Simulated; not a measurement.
# Polarisability and absorbance of two-dimensional SnS (model structure), part 2 of 2

Wanted: the polarisability per area and the absorbance of a SnS (model structure) sheet. The cell was made here by substitution or stacking, whether or not such a phase is known.

DFT, PBE, plane-wave PAW, default files, scalar-relativistic, independent-particle optical response without local fields.

So far: Starting point; Relaxation.

### 3. Ground state and bands

The self-consistent density comes first; it also tells whether there is a gap, which decides the occupations and the need for a Drude term.

This step: DFT, PBE, plane-wave PAW, default files, scalar-relativistic, ground state.

The cell differs from the one that the last finished run ended in (c 29.570 → 17.850 Å).

Contents of input.yaml:

```yaml
crystal:
  lattice:
    - [4.3046937442, 0.0, 0.0]
    - [0.0, 4.0777772638, 0.0]
    - [0.0, 0.0, 17.85]
  atoms:
    - { symbol: Sn, position: [0.0251219398, 0.0, 0.5799134306] }
    - { symbol: Sn, position: [0.5251219398, 0.5, 0.4200865694] }
    - { symbol: S, position: [0.1048780602, 0.0, 0.4360065913] }
    - { symbol: S, position: [0.6048780602, 0.5, 0.5639934087] }
kpoints:
  mp_grid: { grid: [6, 7, 1] }
  band_path:
    path:
      - [0.0, 0.0, 0.0]
      - [-0.5, 0.0, 0.0]
      - [-0.5, -0.5, 0.0]
      - [0.0, -0.5, 0.0]
      - [0.0, 0.0, 0.0]
      - [-0.5, -0.5, 0.0]
    npoints: 12
scf:
  occupations: { method: fermi_dirac, width: 0.05 }
  n_extra_bands: 8
hamiltonian:
  xc: pbe
  pseudopotentials: { kind: paw }
output:
  forces: true
  stress: true
  populations: true
  write_bands: true
  write_density: true
  write_potential: true
  elf: true
  volumetric_format: npy
```

Started as:

```sh
dft run input.yaml --threads 4 --pin off --max-ram 8192MiB --backend cpu --events-out ev --progress --plain --runs-dir out
```

Numbers of over 12 decimals in the logs are rounded to 6 here.

Log:

```text
[...]
Crystal: 4 atoms, lattice volume = 313.331 Å³
Basis set: ecut = 420 eV, 6089 PW (Γ), exchange–correlation on 60×60×240 points (8 copies of the dense FFT grid, shifted against one another)
Bands: 28, of which v1, the nominal top of the filled ones, is band 20 counted from 1 (19 counted from 0)
Symmetry: 4 space group operations
[...]
k-points: 16 of 42 (time reversal used)
[...]
SCF iter   1: F=—  HF=-13854.199019 eV  |F-HF|=—  |Δ(HF+E_count)|=         —  Δρ=1.23e-3  dr2=9.93e-3  ethr=1.77e-3  ⟨swp⟩=7.8  Hψ=2430  notcnv=0  defer=1
[...]
SCF iter   7: F=-13854.198330 eV  HF=-13854.198330 eV  |F-HF|=2.41e-8  |Δ(HF+E_count)|=   5.68e-8  Δρ=2.65e-6  dr2=3.77e-8  ethr=2.50e-10  ⟨swp⟩=16.8  Hψ=3539  notcnv=0
SCF 1 converged in 7 iterations: F = -13854.198330 eV  dr2 = 3.77e-8
[...]
NSCF: frozen V_eff on 61 k-points
SCF converged after 7 iterations
Free energy (F): -13854.198330 eV
[...]
Internal energy: -13854.198330 eV  (E = F + TS)
E sigma→0 (E₀):  -13854.198330 eV
Entropy (-TS):   -0.000000 eV (-0.000 meV/atom)
Fermi energy:    -0.045430 eV
[...]
--- Forces (eV/Å), atoms counted from 1 ---
  atom   1  Sn     0.00045505     0.00000000     0.00367776
  atom   2  Sn     0.00045505     0.00000000    -0.00367776
  atom   3  S     -0.00043898     0.00000000    -0.00161407
  atom   4  S     -0.00043898     0.00000000     0.00161407
  max |Σ_I F_I| component: 3.21e-5 eV/Å
--- Stress (GPa, compression-positive) ---
        0.014940      -0.000000      -0.000000
       -0.000000       0.015291      -0.000000
       -0.000000      -0.000000       0.007042
  P = ⅓ Tr σ = 0.0124 GPa (0.124 kbar)
--- Band table (eV; the first three rows and the last of 16) ---
  k-point 0: bands = [... 16 lower, -3.7258, -2.4601, -2.4247, -0.9057, 0.9710, 2.6725, 3.0392, 3.3611, ... 4 higher]
  k-point 1: bands = [... 16 lower, -3.5323, -2.4368, -2.0220, -1.0149, 1.1323, 2.6248, 2.9948, 3.0409, ... 4 higher]
  k-point 2: bands = [... 16 lower, -3.1081, -2.3453, -1.3497, -1.3191, 1.3252, 1.6094, 2.3482, 2.6797, ... 4 higher]
  k-point 15: bands = [... 16 lower, -3.7882, -3.7882, -2.2136, -2.2136, 2.8236, 2.8236, 3.7278, 3.7278, ... 4 higher]
--- Löwdin populations: 4 sites ---
  site symbol       q [e]
     0     Sn     13.5296
     1     Sn     13.5296
     2      S      6.3988
     3      S      6.3988
  spilling = 0.003580 (of n_electrons = 40.000000)
```

Run time: 7 s. Hardware: 4 threads of Intel Xeon Platinum 8375C at 2.90GHz (Ice Lake), shared host; peak memory 0.77 GiB; 26 s of CPU time.

Reading the cycles: dr2 is the Hartree energy of the density residual (eV), the measure of convergence; HF is the Harris–Foulkes estimate of the energy, which meets the free energy F at convergence.

Numbers from this step:

| Quantity | Value |
| --- | --- |
| free energy | -13854.1983 eV |
| Fermi energy | -0.04543 eV |
| gap by band count | 1.631 eV |
| electrons | 40 |
| symmetry operations | 4 |
| gap on the path | 1.505 eV |
| least direct gap on the path | 1.626 eV |

There is a gap, 1.50 eV on the path, so no carriers' term is needed.

Electronic bands along the path, in eV, zero at the Fermi level; v1 is the highest filled band, c1 the lowest empty one:

| point | v4 | v3 | v2 | v1 | c1 | c2 | c3 | c4 |
| --- | --- | --- | --- | --- | --- | --- | --- | --- |
| Γ | -3.68 | -2.42 | -2.38 | -0.86 | 1.02 | 2.72 | 3.08 | 3.41 |
| halfway | -3.08 | -2.30 | -1.27 | -1.25 | 1.53 | 1.67 | 2.72 | 2.75 |
| X | -2.55 | -2.55 | -1.01 | -1.01 | 1.23 | 1.23 | 2.35 | 2.35 |
| halfway | -2.94 | -2.94 | -1.83 | -1.83 | 2.12 | 2.12 | 3.25 | 3.25 |
| S | -3.90 | -3.90 | -2.17 | -2.17 | 2.94 | 2.94 | 3.82 | 3.82 |
| halfway | -3.04 | -3.04 | -1.93 | -1.93 | 1.98 | 1.98 | 3.15 | 3.15 |
| Y | -2.53 | -2.53 | -1.21 | -1.21 | 1.10 | 1.10 | 2.09 | 2.09 |
| halfway | -3.18 | -2.31 | -1.47 | -1.19 | 1.51 | 1.67 | 2.59 | 2.94 |
| Γ | -3.68 | -2.42 | -2.38 | -0.86 | 1.02 | 2.72 | 3.08 | 3.41 |
| halfway | -3.20 | -2.29 | -1.82 | -1.02 | 1.39 | 2.22 | 2.27 | 3.46 |
| S | -3.90 | -3.90 | -2.17 | -2.17 | 2.94 | 2.94 | 3.82 | 3.82 |

Electrostatic potential energy in the ca plane at fractional y = 0.000, with atoms of Sn and S within 0.2 Å of it. With pseudopotentials it is smooth inside the atoms' cores, unlike the true potential.

Ten even steps from '0' (-20 eV) to '9' (4 eV), each cell a mean:
```
99999999999999999731377238715899999999999999
99999999999999999988898621147999999999999999
99999999999999999999999876678999999999999999
99999999999999999999999998999999999999999999
99999999999999999999999999999999999999999999
99999999999999999998999999999999999999999999
99999999999999999865689876789999999999999999
99999999999999998400058621248999999999999999
99999999999999998200026238616899999999999999
99999999999999998300036179934899999999999999
```
Atoms in or near the plane, at fractional coordinates: Sn at (0.58, 0.03), S at (0.44, 0.10).

ELF in the ca plane at fractional y = 0.000, with atoms of Sn and S within 0.2 Å of it. It is the smooth field of the valence electrons, not physical close to the nuclei.

Ten even steps from '0' (0.00) to '9' (0.89), each cell a mean:
```
00000000000000137999984220146886310000000000
00000000000000013678742223345642100000000000
00000000000000000122210112222210000000000000
00000000000000000000000001000000000000000000
00000000000000000011100000000000000000000000
00000000000000001245420001111000000000000000
00000000000000014788863123456531000000000000
00000000000000137986885233458985200000000000
00000000000000258950596320146998520000000000
00000000000000269973796210036998520000000000
```
Atoms in or near the plane, at fractional coordinates: Sn at (0.58, 0.03), S at (0.44, 0.10).

### 4. Spectrum

The spectrum is a sum over vertical transitions between filled and empty bands at the fixed density, so many empty bands are needed.

This step: DFT, PBE, plane-wave PAW, default files, scalar-relativistic, independent-particle optical response without local fields.

input.yaml, the sections that differ from step 3:

```yaml
kpoints:
  mp_grid: { grid: [6, 7, 1] }
scf:
  occupations: { method: fixed }
output:
  optics:
    e_range: [0, 10]
    de: 0.05
    sigma: 0.1
    nscf_kmesh: { grid: [12, 12, 1] }
    bands: { spectra_wanted_up_to: 10 }
# crystal, hamiltonian: as in step 3
```

Log:

```text
[...]
Crystal: 4 atoms, lattice volume = 313.331 Å³
Basis set: ecut = 420 eV, 6089 PW (Γ)
Bands: 24, of which v1, the nominal top of the filled ones, is band 20 counted from 1 (19 counted from 0)
Symmetry: 4 space group operations
[...]
k-points: 16 of 42 (time reversal used)
[...]
SCF iter   1: F=—  HF=-13854.199277 eV  |F-HF|=—  |Δ(HF+E_count)|=         —  Δρ=1.18e-3  dr2=8.89e-3  ethr=1.77e-3  ⟨swp⟩=5.1  Hψ=1576  notcnv=0  defer=26
[...]
SCF iter  10: F=-13854.198340 eV  HF=-13854.198340 eV  |F-HF|=5.46e-12  |Δ(HF+E_count)|=  3.46e-11  Δρ=3.38e-8  dr2=2.83e-12  ethr=1.00e-12  ⟨swp⟩=5.3  Hψ=1834  notcnv=0
SCF 1 converged in 10 iterations: F = -13854.198340 eV  dr2 = 2.83e-12
[...]
output.optics: what the bands over the 57 summed would add to eps1, eps2 and the energy-loss function is held between a lower and an upper bound (10 Lanczos steps). eps1, eps2 and their loss function (loss_summed_bands) are given on every row as the summed bands alone make them. Along an axis, on a row where the two bounds hold the loss function to about 1 % of the greater of itself and 0.5 % of |1/eps|, its cell (loss_completed) is given, with the completed eps1 and eps2 that it is formed of (a cell that is left empty reads nan in the table and null in the record). The two bounds hold it so along every axis on all 201 rows up to 10.000 eV. [rest of the remark cut]
SCF converged after 10 iterations
Free energy (F): -13854.198340 eV
[...]
Internal energy: -13854.198340 eV  (E = F + TS)
E sigma→0 (E₀):  -13854.198340 eV
Fermi energy:    -0.868267 eV
[...]
--- Band table (eV; the first three rows and the last of 16) ---
  k-point 0: bands = [... 16 lower, -3.7257, -2.4600, -2.4245, -0.9057, 0.9714, 2.6726, 3.0409, 3.3614]
  k-point 1: bands = [... 16 lower, -3.5322, -2.4366, -2.0219, -1.0148, 1.1327, 2.6250, 2.9949, 3.0416]
  k-point 2: bands = [... 16 lower, -3.1080, -2.3452, -1.3497, -1.3190, 1.3253, 1.6097, 2.3482, 2.6798]
  k-point 15: bands = [... 16 lower, -3.7881, -3.7881, -2.2136, -2.2136, 2.8237, 2.8237, 3.7279, 3.7279]
```

Elapsed: 45 s, on 4 threads; peak memory 1.6 GiB; 2.9 min of CPU time.

This step gave:

| Quantity | Value |
| --- | --- |
| static polarisability along x | 6.186 Å |
| onset (0.5 % absorbance, or the direct gap if higher) | 1.626 eV |
| strongest absorbance peak | 3.225 eV |
| peak absorbance | 22.17 % |
| least direct gap on the mesh | 1.626 eV |
| bands summed | 57 |
| spectra valid up to | 14.10 eV |
| program's estimate of the k-sum error in Im epsilon | 0.09 % |
| electrons in the f-sum | 19.96 |

The absorbance of the free sheet has structure finer than the step of the table below, so its rows give means over 0.5 eV, whole bins alone (the curve runs from 0 to 10 eV). Peaks (eV: height): E ∥ x 2.45: 21.9, 3.25: 22.0, 6.75: 11.5, 8.35: 9.88; E ∥ y 2.45: 22.3, 3.25: 21.0, 6.70: 11.8, 8.15: 10.3.

Table of absorbance of the free sheet by photon energy; means over each step:

| photon energy (eV) | E ∥ x (%) | E ∥ y (%) |
| --- | --- | --- |
| 1.0 | 0 | 0 |
| 1.5 | 1.24 | 0.200 |
| 2.0 | 4.63 | 5.03 |
| 2.5 | 15.5 | 16.3 |
| 3.0 | 14.3 | 14.9 |
| 3.5 | 17.5 | 17.3 |
| 4.0 | 13.4 | 14.2 |
| 4.5 | 11.0 | 11.9 |
| 5.0 | 9.91 | 10.2 |
| 5.5 | 8.19 | 8.57 |
| 6.0 | 7.37 | 8.24 |
| 6.5 | 9.48 | 10.9 |
| 7.0 | 8.48 | 8.02 |
| 7.5 | 5.55 | 4.58 |
| 8.0 | 6.20 | 7.50 |
| 8.5 | 7.43 | 7.42 |
| 9.0 | 6.85 | 6.68 |
| 9.5 | 7.06 | 5.92 |

The Im polarisability per area has structure finer than the step of the table below, so its rows give means over 0.25 eV, whole bins alone (the curve runs from 0 to 10 eV). Peaks (eV: height): E ∥ x 2.450: 18.4, 3.200: 14.2; E ∥ y 2.450: 18.9, 3.250: 13.1.

Table of Im polarisability per area by photon energy; means over each step:

| photon energy (eV) | E ∥ x (Å) | E ∥ y (Å) |
| --- | --- | --- |
| 1.25 | 7.3e-4 | 0 |
| 1.50 | 0.779 | 0.0383 |
| 1.75 | 3.45 | 1.68 |
| 2.00 | 3.67 | 4.23 |
| 2.25 | 6.65 | 7.58 |
| 2.50 | 15.2 | 15.9 |
| 2.75 | 7.29 | 8.04 |
| 3.00 | 8.03 | 8.92 |
| 3.25 | 12.8 | 12.2 |
| 3.50 | 8.89 | 8.99 |
| 3.75 | 8.63 | 8.32 |
| 4.00 | 5.98 | 6.71 |
| 4.25 | 4.30 | 4.74 |
| 4.50 | 4.36 | 5.10 |
| 4.75 | 4.22 | 4.07 |
| 5.00 | 3.45 | 3.62 |
| 5.25 | 2.95 | 3.13 |
| 5.50 | 2.54 | 2.68 |
| 5.75 | 2.28 | 2.42 |
| 6.00 | 2.06 | 2.29 |
| 6.25 | 2.07 | 2.63 |
| 6.50 | 2.51 | 2.97 |
| 6.75 | 2.98 | 2.99 |
| 7.00 | 2.16 | 1.98 |
| 7.25 | 1.16 | 1.09 |
| 7.50 | 1.41 | 1.01 |
| 7.75 | 0.951 | 1.02 |
| 8.00 | 1.25 | 1.60 |
| 8.25 | 1.91 | 1.98 |
| 8.50 | 1.44 | 1.48 |
| 8.75 | 1.20 | 1.21 |
| 9.00 | 1.26 | 1.25 |
| 9.25 | 1.37 | 1.25 |
| 9.50 | 1.28 | 1.06 |
| 9.75 | 1.04 | 0.799 |

Re polarisability per area against photon energy:

| photon energy (eV) | E ∥ x (Å) | E ∥ y (Å) |
| --- | --- | --- |
| 0.00 | 6.19 | 6.24 |
| 0.25 | 6.23 | 6.28 |
| 0.50 | 6.38 | 6.42 |
| 0.75 | 6.65 | 6.67 |
| 1.00 | 7.10 | 7.07 |
| 1.25 | 7.89 | 7.72 |
| 1.50 | 10.0 | 8.91 |
| 1.75 | 9.52 | 11.7 |
| 2.00 | 9.74 | 11.3 |
| 2.25 | 13.6 | 14.2 |
| 2.50 | 3.72 | 4.42 |
| 2.75 | 1.62 | 1.75 |
| 3.00 | 6.78 | 5.64 |
| 3.25 | 0.979 | 1.34 |
| 3.50 | -1.53 | -1.54 |
| 3.75 | -2.02 | -1.58 |
| 4.00 | -3.55 | -3.09 |
| 4.25 | -2.46 | -2.37 |
| 4.50 | -1.46 | -2.06 |
| 4.75 | -2.26 | -2.50 |
| 5.00 | -2.13 | -2.05 |
| 5.25 | -2.02 | -2.13 |
| 5.50 | -1.85 | -2.01 |
| 5.75 | -1.57 | -1.49 |
| 6.00 | -1.26 | -1.20 |
| 6.25 | -0.899 | -0.781 |
| 6.50 | -0.659 | -1.48 |
| 6.75 | -1.40 | -2.00 |
| 7.00 | -2.50 | -2.74 |
| 7.25 | -1.66 | -1.93 |
| 7.50 | -1.30 | -1.32 |
| 7.75 | -1.14 | -0.908 |
| 8.00 | -0.510 | -0.387 |
| 8.25 | -0.720 | -1.35 |
| 8.50 | -1.55 | -1.60 |
| 8.75 | -0.903 | -1.22 |
| 9.00 | -1.01 | -1.18 |
| 9.25 | -0.942 | -1.30 |
| 9.50 | -1.27 | -1.45 |
| 9.75 | -1.20 | -1.34 |
| 10.00 | -1.03 | -1.14 |

### 5. Static response with local fields

A static field by perturbation theory: the induced potential is included, and the Born charges come with it.

This step: DFT, PBE, plane-wave PAW, default files, scalar-relativistic, static field response by perturbation theory with local fields.

input.yaml, the sections that differ from step 4:

```yaml
crystal:
  lattice:
    - [4.3046937442, 0.0, 0.0]
    - [0.0, 4.0777772638, 0.0]
    - [0.0, 0.0, 17.85]
  atoms:
    - { symbol: Sn, position: [0.0251219398, 0.0, 0.5799134306] }
    - { symbol: Sn, position: [0.5251219398, 0.5, 0.4200865694] }
    - { symbol: S, position: [0.1048780602, 0.0, 0.4360065913] }
    - { symbol: S, position: [0.6048780602, 0.5, 0.5639934087] }
  periodic: [true, true, false]
dielectric: {}
# kpoints, scf, hamiltonian: as in step 4
# output: removed
```

Log:

```text
[...]
Warning: crystal.symmetry: narrowed to the stabiliser of the run's FFT grids — unitary ops 4 → 2. A dielectric: run reduces its k-points by its symmetry operations and, unless it solves one direction alone, fills in the field directions that it does not solve by them, which is exact only for operations that map its FFT grids onto themselves: under any other, a row that it fills in would bear another direction's share of the grids' error, or an atom's Born charges a like atom's. Excluded: 2 operations. The run can therefore solve more perturbations, solve them on more k-points, or both, and cost more. [rest of the remark cut]
[...]
Crystal: 4 atoms, lattice volume = 517.933 Å³
Basis set: ecut = 420 eV, 10121 PW (Γ), exchange–correlation on 60×60×400 points (8 copies of the dense FFT grid, shifted against one another)
Bands: 24, of which v1, the nominal top of the filled ones, is band 20 counted from 1 (19 counted from 0)
Symmetry: 4 space group operations
k-points: 22 of 42 (irreducible under 1 space group operation, time reversal used)
[...]
SCF iter   1: F=—  HF=-13854.198733 eV  |F-HF|=—  |Δ(HF+E_count)|=         —  Δρ=9.14e-4  dr2=8.67e-3  ethr=1.77e-3  ⟨swp⟩=7.7  Hψ=2695  notcnv=0  defer=42
[...]
SCF iter  10: F=-13854.198339 eV  HF=-13854.198339 eV  |F-HF|=8.91e-11  |Δ(HF+E_count)|=  4.07e-10  Δρ=3.32e-8  dr2=4.61e-12  ethr=1.00e-12  ⟨swp⟩=11.4  Hψ=2531  notcnv=0
SCF 1 converged in 10 iterations: F = -13854.198339 eV  dr2 = 4.61e-12
[...]
DFPT response loops at Γ: preconditioner auto → none (the input reference at scf.mixing.eps_inf says where Resta's filter doesn't serve); β = 0.50; Broyden in place of MSR1
── the response to a field inside a basis, on 10×10×1 k-points: an SCF that follows is theirs, and a resumed run solves both again ──
Bands: 21, of which v1, the nominal top of the filled ones, is band 20 counted from 1 (19 counted from 0)
k-points: 25 of 100 (irreducible under 2 space group operations, time reversal used)
[...]
Eigensolver: Dense (25 Hₖ)
SCF iter   1: F=—  HF=-13854.188492 eV  |F-HF|=—  |Δ(HF+E_count)|=         —  Δρ=5.50e-5  dr2=7.64e-6  ethr=1.00e-1
[...]
SCF iter   4: F=-13854.188497 eV  HF=-13854.188497 eV  |F-HF|=2.16e-9  |Δ(HF+E_count)|=   2.58e-7  Δρ=1.95e-6  dr2=2.24e-8  ethr=8.64e-10
SCF 1 converged in 4 iterations: F = -13854.188497 eV  dr2 = 2.24e-8
[...]
SCF converged after 10 iterations
Free energy (F): -13854.198339 eV
[...]
Internal energy: -13854.198339 eV  (E = F + TS)
E sigma→0 (E₀):  -13854.198339 eV
Fermi energy:    -4.761617 eV
[...]
--- Band table (eV; the first three rows and the last of 22) ---
  k-point 0: bands = [... 16 lower, -7.6190, -6.3533, -6.3179, -4.7990, -2.9225, -1.2208 (-1.2208°), -0.8350, -0.5248]
  k-point 1: bands = [... 16 lower, -7.4255, -6.3300, -5.9152, -4.9081, -2.7612, -1.2681 (-1.2681°), -0.8986, -0.8476]
  k-point 2: bands = [... 16 lower, -7.0013, -6.2386, -5.2430, -5.2124, -2.5681, -2.2841, -1.5451, -1.2136]
  k-point 21: bands = [... 16 lower, -7.6814, -7.6814, -6.1069, -6.1069, -1.0696, -1.0696, -0.1655, -0.1655]
  ° read free of the cell's end (the report's vacuum.weakly_bound_levels)
--- Dielectric response (ions clamped): 3 representative field directions + reference, inside a basis on a mesh of 100 k-points (Σ response iterations 18) ---
  ε∞ (high-frequency dielectric tensor):
        3.438882     0.000000     0.000000
        0.000000     3.503271     0.000000
        0.000000     0.000000     1.181586
  α∞ (the layer's polarisability for a field applied outside it; Å, Gaussian; ε∞ is over the cell's 29.506 Å):
        5.726491     0.000000     0.000000
        0.000000     5.877676     0.000000
        0.000000     0.000000     0.426364
  Born effective charges Z* (e; rows j = field, columns β = displacement):
    site 0:
         3.53866    0.00000   -0.35181
        -0.00000    3.96824    0.00000
         0.02998    0.00000    0.28140
    site 1:
         3.53866    0.00000    0.35181
        -0.00000    3.96824    0.00000
        -0.02998   -0.00000    0.28140
    site 2:
        -3.53866    0.00000    0.81315
         0.00000   -3.96824    0.00000
         0.05779    0.00000   -0.28140
    site 3:
        -3.53866    0.00000   -0.81315
         0.00000   -3.96824   -0.00000
        -0.05779    0.00000   -0.28140
  Z* charge neutrality: 8.393e-3 e pre-enforcement
  solved inside a basis spanned on kpoints, on 10×10×1 k-points, its susceptibility summed on 12×14×2: ε∞ is read to err by 1.7e-2, Z* by 4.4e-2 e (field_mesh: kpoints solves on kpoints); Z* is corrected for what the basis lacks
```

Run time: 69 s. Hardware: 4 threads; peak memory 2 GiB; 4.2 min of CPU time.

Numbers from this step:

- static polarisability along x: 5.726 Å

Polarisability per area with local fields (Å):

```
5.73 0.00 0.00
0.00 5.88 0.00
0.00 0.00 0.43
```

Diagonal elements. Born, by row:

| atom | Z*xx (e) | Z*yy (e) | Z*zz (e) |
| --- | --- | --- | --- |
| Sn1 | 3.539 | 3.968 | 0.281 |
| Sn2 | 3.539 | 3.968 | 0.281 |
| S3 | -3.539 | -3.968 | -0.281 |
| S4 | -3.539 | -3.968 | -0.281 |

The principal values of the polarisability per area with local fields are 0.43, 5.73 and 5.88 Å.

### 6. Summary of results

* gap on the path: 1.50 eV
* least direct gap on the path: 1.63 eV
* static polarisability along x: 6.19 Å
* onset (0.5 % absorbance, or the direct gap if higher): 1.63 eV
* strongest absorbance peak: 3.23 eV
* peak absorbance: 22.2 %
* static polarisability along x (static response with local fields): 5.73 Å

In words: At this level (PBE, independent particles) the SnS sheet has a static in-plane polarisability of 6.19 Å (5.73 Å with local fields) and absorbs 6.9 % of green light at normal incidence (E ∥ x). The gap is indirect (1.50 eV), so absorption without phonons can begin only at the direct gap of 1.63 eV. Lines 0.1 eV wide carry a tail of absorption under the direct gap, past the threshold already at 1.51 eV. In the base run the highest peak of the absorbance is 22.2 % of normally incident light, at 3.23 eV (E ∥ x, up to 10 eV). With local fields and the functional's kernel the static response is 5.73 against 6.19 for independent particles (-7 %). In the base spectrum excitons and phonon-assisted transitions are missing, and so are local fields; PBE gaps are as a rule too small, which pulls the onset down and the polarisability up. In the base run ε includes the program's bounded estimate of what the bands above those summed add. Spin-orbit coupling is left out although heavy atoms are present. In the base run the cell is 17.9 Å high, and the in-plane polarisability is (ε − 1) times that height over 4π; a run in another cell uses its own height.

[Logs are printed without paths, hosts, clocks, repeated set-up lines and the standing remarks that a program may print on its own settings, such as how far it seeks lower states.]

[Hosts, paths, dates, database ids (printed as entryN), source tags and the programs' standing remarks are cut or masked in the printed files.]
